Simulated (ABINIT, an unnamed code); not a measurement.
# SnAs (Fm-3m): from the cell to the phonon bands, part 4 of 4

Aim: the phonon dispersion of SnAs (Fm-3m), checked by a second program.

ABINIT 10.8.3; DFT PBE, scalar-relativistic, plane waves, PseudoDojo norm-conserving pseudopotentials.

So far, highest frequency (cm⁻¹): step 7 (interpolated phonon bands) 141.

The database entry behind the starting cell differs from later determinations by our own check (an axis about 0.7 % short against later determinations), so it need not match the best structure at ambient conditions.

**9. Cross-check with the unnamed code**

The same cell goes through another code at the same cutoff. The files are of one family, but the unnamed code's library holds files of its own making for some heavy elements, so those for Sn may differ.

This step: DFT PBE, scalar-relativistic, plane waves, norm-conserving pseudopotentials of its library (PseudoDojo's, some remade) (unnamed code).

input.yaml reads:

```yaml
crystal:
  lattice:
    - [0.0, 2.9061803708, 2.9061803708]
    - [2.9061803708, 0.0, 2.9061803708]
    - [2.9061803708, 2.9061803708, 0.0]
  atoms:
    - { symbol: Sn, position: [0.0, 0.0, 0.0] }
    - { symbol: As, position: [0.5, 0.5, 0.5] }
kpoints:
  mp_grid: { grid: [8, 8, 8] }
hamiltonian:
  xc: pbe
  pseudopotentials: { kind: nc, accuracy: standard }
scf:
  occupations: { method: gaussian, width: 0.27211 }
output:
  eigenvalues: true
basis:
  ecutwfc: 1034.033
phonons:
  method: dfpt
  qmesh: [2, 2, 2]
  temperatures: { t_max: 1000, t_step: 50 }
  qpath:
    path:
      - [[0.0, 0.0, 0.0], [0.5, 0.0, 0.5], [0.625, 0.25, 0.625]]
      - [[0.375, 0.375, 0.75], [0.0, 0.0, 0.0], [0.5, 0.5, 0.5], [0.5, 0.25, 0.75], [0.5, 0.0, 0.5]]
    npoints: 10
  electrical_resistivity: { temperatures: [77, 300], mesh: [16, 16, 16] }
```

Launch:

```
$ dft run input.yaml --threads 16 --pin off --max-ram 32768MiB --backend cpu --events-out ev --progress --plain --runs-dir out
```

Numbers of over 12 decimals in the logs are rounded to 6 here.

Log:

```text
Warning: basis.ecutwfc = 1034.033 eV is below the records' recommended 1142.878222 eV, and the density's cutoff is lower with it unless basis.ecutrho_ratio is high enough to keep the records' density cutoff: compare with a run at a higher cutoff
Engine: dft, aarch64-unknown-linux-gnu
Pseudopotentials: kind: nc
Pseudopotential: Sn, nc, valence charge 14, recommended cutoff 979.609905 eV (normal), Sn.nc.paw (PseudoDojo's, or run here from an input of PseudoDojo's; its table is named by hamiltonian.pseudopotentials.accuracy)
Pseudopotential: As, nc, valence charge 15, recommended cutoff 1142.878222 eV (normal), As.nc.paw (PseudoDojo's, or run here from an input of PseudoDojo's; its table is named by hamiltonian.pseudopotentials.accuracy)
Functional definition: PBE
  parameter kappa = 0.804
  parameter beta = 0.066725
  exchange = pbe_x(kappa = kappa, mu = beta*pi^2/3)
  correlation = pbe_c(beta = beta)
Crystal: 2 atoms, lattice volume = 49.091 Å³
Basis set: ecut = 1034.033 eV, 3719 PW (Γ), exchange–correlation on 90×90×90 points (8 copies of the dense FFT grid, shifted against one another)
Bands: 19, of which v1, the nominal top of the filled ones, is band 15 counted from 1 (14 counted from 0)
Symmetry: 48 space group operations
k-points: 29 of 512
Non-local potential: Sn, projectors of the file, l = 0: 2, l = 1: 2, l = 2: 2, l = 3: 2
Non-local potential: As, projectors of the file, l = 0: 2, l = 1: 2, l = 2: 2
Initial density: superposition of atomic densities (chi_scale 0.1, normalization cell, long waves kept (reshape's long-wave potential 0.00 eV rms))
Initial wavefunctions: pseudopotential atomic-orbital guess
Functional: x = pbe(κ = 0.804, μ = 0.219515), c = pbe(β = 0.066725)
SCF iter   1: F=—  HF=-5031.609698 eV  |F-HF|=—  |Δ(HF+E_count)|=         —  Δρ=1.96e-2  dr2=1.38e-1  ethr=3.10e-3  ⟨swp⟩=5.1  Hψ=2421  notcnv=0
preconditioner: auto → Kerker (q_TF=auto, 2.499 Å⁻¹)  [metal: Δε(μ)=0.017 eV  Ē_g=18.093 eV  σ=0.272 eV  W_gap=0.04  n_scr=14 (ndim 8)  ℏωp=23.1 eV  f_vac=0.000  D(μ)=0.99/eV (n_scr^D=8)]
SCF iter   2: F=—  HF=-5031.594424 eV  |F-HF|=—  |Δ(HF+E_count)|=   1.53e-2  Δρ=1.18e-2  dr2=5.72e-2  ethr=4.78e-4  ⟨swp⟩=1.0  Hψ=783  notcnv=0
SCF iter   3: F=—  HF=-5031.592325 eV  |F-HF|=—  |Δ(HF+E_count)|=   2.10e-3  Δρ=2.37e-3  dr2=1.79e-3  ethr=1.97e-4  ⟨swp⟩=2.0  Hψ=695  notcnv=0
SCF iter   4: F=—  HF=-5031.593030 eV  |F-HF|=—  |Δ(HF+E_count)|=   7.04e-4  Δρ=7.91e-4  dr2=1.71e-4  ethr=6.19e-6  ⟨swp⟩=2.0  Hψ=972  notcnv=0
SCF iter   5: F=—  HF=-5031.593070 eV  |F-HF|=—  |Δ(HF+E_count)|=   4.00e-5  Δρ=2.19e-4  dr2=2.71e-5  ethr=5.88e-7  ⟨swp⟩=2.1  Hψ=951  notcnv=0
SCF iter   6: F=—  HF=-5031.593084 eV  |F-HF|=—  |Δ(HF+E_count)|=   1.38e-5  Δρ=4.16e-5  dr2=1.21e-6  ethr=9.35e-8  ⟨swp⟩=2.0  Hψ=686  notcnv=0
SCF iter   7: F=—  HF=-5031.593151 eV  |F-HF|=—  |Δ(HF+E_count)|=   6.70e-5  Δρ=7.56e-6  dr2=1.70e-8  ethr=4.17e-9  ⟨swp⟩=2.0  Hψ=685  notcnv=0
SCF iter   8: F=—  HF=-5031.593151 eV  |F-HF|=—  |Δ(HF+E_count)|=   3.00e-9  Δρ=1.10e-6  dr2=4.11e-10  ethr=5.85e-11  ⟨swp⟩=2.0  Hψ=976  notcnv=0
SCF iter   9: F=—  HF=-5031.593151 eV  |F-HF|=—  |Δ(HF+E_count)|=  4.18e-10  Δρ=2.68e-7  dr2=1.82e-11  ethr=1.42e-12  ⟨swp⟩=2.0  Hψ=974  notcnv=0
SCF iter  10: F=-5031.593151 eV  HF=-5031.593151 eV  |F-HF|=9.09e-13  |Δ(HF+E_count)|=  1.09e-11  Δρ=4.85e-8  dr2=4.00e-13  ethr=1.00e-12  ⟨swp⟩=6.8  Hψ=2613  notcnv=0
SCF 1 converged in 10 iterations: F = -5031.593151 eV  dr2 = 4.00e-13
phonons: the bands overlap, so this run is a metal and interpolates without the dipole-dipole term. If the crystal is really an insulator or semiconductor, its LO-TO splitting is missing
NSCF: frozen V_eff on 29 k-points
NSCF: frozen V_eff on 59 k-points
DFPT response loops at q = (0, 0, 0) (fractional): preconditioner auto → Kerker (q_TF=auto, 2.499 Å⁻¹) (partly filled bands, converged f_vac=0.000); β = 1.00, the filter's whole step (`scf.mixing.beta` (0.50) is not read by the response loops under this deck's `scf.mixing.preconditioner`; to damp them name `kerker` or `kerker_dos`, under which they read `scf.mixing.beta`, and type it under 1.00, their step now; both keys bind the ground state too); Broyden in place of MSR1
NSCF: frozen V_eff on 300 k-points
DFPT response loops at q = (0, 0, -0.5) (fractional): mixed as the last ones told, above
NSCF: frozen V_eff on 190 k-points
DFPT response loops at q = (0, -0.5, -0.5) (fractional): mixed as the last ones told, above
SCF iter   1: F=—  HF=-5031.609698 eV  |F-HF|=—  |Δ(HF+E_count)|=         —  Δρ=1.96e-2  dr2=1.38e-1  ethr=3.10e-3  ⟨swp⟩=5.1  Hψ=2421  notcnv=0
SCF iter   2: F=—  HF=-5031.594424 eV  |F-HF|=—  |Δ(HF+E_count)|=   1.53e-2  Δρ=1.18e-2  dr2=5.72e-2  ethr=4.78e-4  ⟨swp⟩=1.0  Hψ=783  notcnv=0
SCF iter   3: F=—  HF=-5031.592325 eV  |F-HF|=—  |Δ(HF+E_count)|=   2.10e-3  Δρ=2.37e-3  dr2=1.79e-3  ethr=1.97e-4  ⟨swp⟩=2.0  Hψ=695  notcnv=0
SCF iter   4: F=—  HF=-5031.593030 eV  |F-HF|=—  |Δ(HF+E_count)|=   7.04e-4  Δρ=7.91e-4  dr2=1.71e-4  ethr=6.19e-6  ⟨swp⟩=2.0  Hψ=972  notcnv=0
SCF iter   5: F=—  HF=-5031.593070 eV  |F-HF|=—  |Δ(HF+E_count)|=   4.00e-5  Δρ=2.19e-4  dr2=2.71e-5  ethr=5.88e-7  ⟨swp⟩=2.1  Hψ=951  notcnv=0
SCF iter   6: F=—  HF=-5031.593084 eV  |F-HF|=—  |Δ(HF+E_count)|=   1.38e-5  Δρ=4.16e-5  dr2=1.21e-6  ethr=9.35e-8  ⟨swp⟩=2.0  Hψ=686  notcnv=0
SCF iter   7: F=—  HF=-5031.593151 eV  |F-HF|=—  |Δ(HF+E_count)|=   6.70e-5  Δρ=7.56e-6  dr2=1.70e-8  ethr=4.17e-9  ⟨swp⟩=2.0  Hψ=685  notcnv=0
SCF iter   8: F=—  HF=-5031.593151 eV  |F-HF|=—  |Δ(HF+E_count)|=   3.00e-9  Δρ=1.10e-6  dr2=4.11e-10  ethr=5.85e-11  ⟨swp⟩=2.0  Hψ=976  notcnv=0
SCF iter   9: F=—  HF=-5031.593151 eV  |F-HF|=—  |Δ(HF+E_count)|=  4.18e-10  Δρ=2.68e-7  dr2=1.82e-11  ethr=1.42e-12  ⟨swp⟩=2.0  Hψ=974  notcnv=0
SCF iter  10: F=-5031.593151 eV  HF=-5031.593151 eV  |F-HF|=0.00e0  |Δ(HF+E_count)|=  1.09e-11  Δρ=4.81e-8  dr2=3.94e-13  ethr=1.00e-12  ⟨swp⟩=3.0  Hψ=1355  notcnv=0
SCF 2 converged in 10 iterations: F = -5031.593151 eV  dr2 = 3.94e-13
NSCF: frozen V_eff on 29 k-points
NSCF: frozen V_eff on 145 k-points
SCF converged after 10 iterations
Free energy (F): -5031.593151 eV
Harris-Foulkes:  -5031.593151 eV  (|F-HF|=9.09e-13)
Internal energy: -5031.555646 eV  (E = F + TS)
E sigma→0 (E₀):  -5031.574398 eV
Entropy (-TS):   -0.037505 eV (-18.753 meV/atom)
Fermi energy:    10.582848 eV
--- Per-component energies (eV) ---
  E_band       = -308.643635
  E_kinetic    = 3352.661210
  E_local      = -2983.078571  (includes V_loc(G=0)·N_el)
  E_nonlocal   = -2492.367155
  E_hartree    = 1296.343423
  E_xc         = -1247.183406
  E_vxc        = -778.545975  (∫ρ·V_xc dr)
  E_ewald      = -2957.931148
  E_smearing   = -0.037505  (= −TS)
  E_closure    = -0.000000  (closes the sum)
  Σ components = -5031.593151   (vs F -5031.593151, Δ=0.00e0)
--- Band table (eV; the first three rows and the last of 29) ---
  k-point 0: bands = [... 11 lower, 7.6954, 9.6343, 9.6343, 9.6343, 15.9540, 15.9540, 15.9540, 16.7219]
  k-point 1: bands = [... 11 lower, 6.5804, 9.6566, 9.6566, 10.4162, 15.0073, 15.0073, 15.0648, 16.7204]
  k-point 2: bands = [... 11 lower, 4.8241, 9.7537, 9.7537, 11.1719, 13.6060, 13.6060, 13.9308, 17.2240]
  k-point 28: bands = [... 11 lower, 3.7437, 6.1102, 6.1102, 11.4735, 12.7594, 16.6380, 16.6380, 19.1447]
--- Phonons (Γ-DFPT): 2 representative perturbations + reference (Σ response iterations 8) ---
  ASR residual: 4.438e-5 → 0.000e0 eV/Å²; symmetrization residual: 5.975e-7 eV/Å²
  ASR residual per site (eV/Å²): 2.14e-5 4.44e-5
  Γ frequencies (cm⁻¹): 0.00 0.00 0.00 73.62 73.62 73.62
--- Phonons (arbitrary-q DFPT): 3 irreducible q on the 2×2×2 mesh ---
  q = [0.0000, 0.0000, 0.0000] (star 1, of the zone-centre solve; hermiticity 1.31e-6, symmetrization 6.26e-14): -0.00 0.00 0.00 73.62 73.62 73.62
  q = [0.0000, 0.0000, -0.5000] (star 4, 2 solved perturbations on 150 of 512 k-point pairs; hermiticity 7.84e-13, symmetrization 1.69e-12, the responses' own estimated error 3.0e-7 eV/Å²): 98.04 98.04 119.92 119.92 131.00 140.79
  q = [0.0000, -0.5000, -0.5000] (star 3, 4 solved perturbations in 308 linear systems a pass and spin channel, the states on 95 of 512 k-point pairs; hermiticity 3.07e-9, symmetrization 5.03e-12, the responses' own estimated error 3.6e-7 eV/Å²): 39.48 39.48 56.74 95.33 95.33 136.38
  sum rule: each row above includes the acoustic sum rule's correction from the zone centre's row sums; it moved no ω² by more than (0.40 cm⁻¹)²
  mesh force constants: q→R imaginary residual 2.65e-17; ASR residual 4.438e-5 → 0.000e0 eV/Å²; symmetrization residual 1.332e-15 eV/Å²
  interpolated dispersion: 62 rows × 6 modes
  density of states and harmonic sums: on the 18×18×18 q-mesh, interpolated from the force constants of a 2×2×2 supercell (no non-analytic term)
  largest difference from the sums on the solved wave vectors: F 4.88e-2 eV, S 8.10e-5 and C_V 3.23e-5 eV/K
  zero-point energy: 0.036410 eV/cell   skipped modes (ω ≤ 0): 3   left out of the sums: 8.57e-5 of the cell's modes: C_V's classical limit lies that fraction below 3 k_B per atom; for a crystal, a wire or a layer, F and S can be off by more, and a phonons.interpolated_qmesh denser along its periods is the remedy for the sampling
--- Electrical resistivity: potentials and phonons of a 2×2×2 supercell ---
  scattering by harmonic phonons alone, with no dipole-dipole term; scattering by other electrons, impurities, surfaces and spin disorder is left out, and so is spin–orbit coupling
  the resistivity is that of a variational response, whose dependence on the energy is improved iteratively
  at the Fermi level of each mesh (of a tensor a third of its trace):
           mesh   spin    states/(eV spin)  plasma energy (eV)         λ      λ_tr    ħω_log (meV)
       16×16×16                     0.3441              8.2969    0.5683    0.6385          12.597
          8×8×8                     0.3690              7.7845    0.6002    0.6676          12.685
          4×4×4                     0.4239              5.8101    0.6983    0.7701          12.891
  resistivity on the deck's mesh, µΩ·cm:
     T (K)       trace/3  mesh converged            xx            yy            zz    lowest order   relaxation time
     77.00      1.9098e0              no      1.9098e0      1.9098e0      1.9098e0        2.0597e0          1.7566e0
    300.00      1.0818e1              no      1.0818e1      1.0818e1      1.0818e1        1.0951e1          9.7453e0
  mean free path at 77 K (of a tensor a third of its trace): 56.8 nm by what each carries, 52.1 by the Fermi surface alone
  Hall coefficient in a weak field at 77 K (a third of the trace): -2.092e-10 m³/C (as a tensor it moves by 6.3 % between the two finest meshes); by each state's relaxation time: -1.999e-10 m³/C; by a constant relaxation time: -1.962e-10 m³/C
  mean free path at 300 K (of a tensor a third of its trace): 9.47 nm by what each carries, 9.19 by the Fermi surface alone
  Hall coefficient in a weak field at 300 K (a third of the trace): -1.973e-10 m³/C (as a tensor it moves by 5.2 % between the two finest meshes); by each state's relaxation time: -1.950e-10 m³/C; by a constant relaxation time: -1.963e-10 m³/C
  the resistivity times a path that all electrons share, by the Fermi surface of the deck's mesh alone (a third of the trace): 9.942e-16 Ω·m²
  not converged in the mesh (λ; λ_tr; the resistivity at 77 K by 18.40 %; the resistivity at 300 K by 19.42 %): between neighbouring meshes, the two finest first, λ moves by 5.62 % and 16.34 %, λ_tr by 4.55 % and 15.35 % and the resistivity by up to 19.42 % and 105.23 %; an estimate, no bound, puts it up to 6.2e-7 % above the Boltzmann equation's exact value after up to 4 iterations (at most 30 are made, fewer where the estimate is under 1.0e-6 % of each spin channel's own resistivity)
  vibrations of 8 cells: unjudged by the run; compare a larger repeat
  the changes of the potential over all sites missed a rigid shift's by 0.00 % (the site terms' by 0.00 %)
  at the force constants' own smearing the fine mesh and the k-points of their solves give squared frequencies that differ by 13.7 % of the larger at the most, at (0, -0.5, -0.5)
```

Wall time 56 s (16 threads of Arm Neoverse N1, shared host); peak memory 1.7 GiB; 13 min of CPU time.

This step gave:

* sum-rule residual before enforcement: 4.44e-5 eV/Å²
* mean frequency: 97.9 cm⁻¹
* Debye temperature (second moment): 187 K
* logarithmic mean frequency: 94.9 cm⁻¹
* highest optical zone-centre mode (no LO-TO term): 73.62 cm⁻¹
* lowest optical zone-centre mode: 73.62 cm⁻¹
* lowest mode on the q mesh (acoustic ones at the zone centre apart): 39.48 cm⁻¹
* zero-point energy per atom: 18.2 meV
* vibrational entropy at 300 K: 44.82 J/(mol atoms K)

**10. Side by side: ABINIT PseudoDojo and the unnamed code, library NC**

Numbers from this step:

```yaml
root_mean_square_difference: 0.71 cm⁻¹
largest_difference: 1.07 cm⁻¹
root_mean_square_difference_on_the_path: 0.6 cm⁻¹
largest_difference_on_the_path: 1.1 cm⁻¹
```

The 12 of 15 modes that differ most. Frequencies side by side:

```csv
q (reciprocal lattice),mode,ABINIT PseudoDojo (cm⁻¹),"unnamed code, library NC (cm⁻¹)"
0 0 0,4,74.66,73.62
0 0 0,5,74.66,73.62
0 0 0,6,74.66,73.62
0.5 0 0,1,98.45,98.04
0.5 0 0,2,98.45,98.04
0.5 0 0,5,131.4,131
0.5 0 0,6,141.2,140.8
0.5 0.5 0,1,39.76,39.48
0.5 0.5 0,2,39.76,39.48
0.5 0.5 0,4,96.4,95.33
0.5 0.5 0,5,96.4,95.33
0.5 0.5 0,6,137.4,136.4
```

The interpolated bands of the two lie on top of each other.

At the solved wavevectors the largest difference (acoustic modes at Γ apart) is 0.8 % of the highest mode.

**11. Results**

```yaml
space_group_after_relaxation: Fm-3m
volume_per_atom: 24.5 Å³
highest_optical_zone_centre_mode_no_lo_to_term: 74.7 cm⁻¹
q_mesh: 2×2×2
lowest_mode_on_the_q_mesh_acoustic_ones_at_the_zone_centre_apart: 39.8 cm⁻¹
zero_point_energy_per_atom: 18.3 meV
heat_capacity_at_300_k: 24.5 J/(mol atoms K)
vibrational_entropy_at_300_k: 44.7 J/(mol atoms K)
imaginary_modes_on_the_q_mesh: none
largest_difference_from_dft_library_nc: 1.07 cm⁻¹
```

What this shows: SnAs (Fm-3m) is dynamically stable on the 2×2×2 mesh; its spectrum reaches 141 cm⁻¹. At the PBE level the optical modes of SnAs (Fm-3m) at the zone centre lie at 75 cm⁻¹. The base run prints -0.77 GPa, mostly the error of a finite basis; the relaxation, with a smoothed and higher cutoff, had brought the cell to rest. ABINIT PseudoDojo and the unnamed code, library NC differ by 0.7 cm⁻¹ in the root mean square and by 1.1 cm⁻¹ at most, 0.8 % of the highest mode compared (acoustic modes at Γ left out; ABINIT's values are those before the sum rule); the two use different potentials, and the cell was not relaxed for the second set. These are harmonic frequencies at zero temperature: anharmonic shifts and linewidths and thermal expansion are left out. In a metal the frequencies hang on the k mesh and the smearing, most of all near Kohn anomalies. The runs are without spin polarisation, although the cell has an odd electron count or an open d or f shell, so a magnetic state was not tested. The unnamed code warns that the cutoff lies 10 % under the one recommended for these files; agreement at one cutoff is not convergence. The total energies of the two programs lie far apart, so at least one potential file in the unnamed code's library differs from the published one read by the first program. Electron-phonon sums were run after this but are left out, since no second program bore their λ out within 30 %; a λ that a log prints is not taken as a result. The q mesh stands for a supercell only 8.2 Å across, so branches between the solved wavevectors are rough.

[Host names and launcher messages were left out of these logs when they were recorded.]

[Logs are printed without paths, hosts, clocks, repeated set-up lines and the standing remarks that a program may print on its own settings, such as how far it seeks lower states.]

[Hosts, paths, dates, database ids (printed as entryN), source tags and the programs' standing remarks are cut or masked in the printed files.]
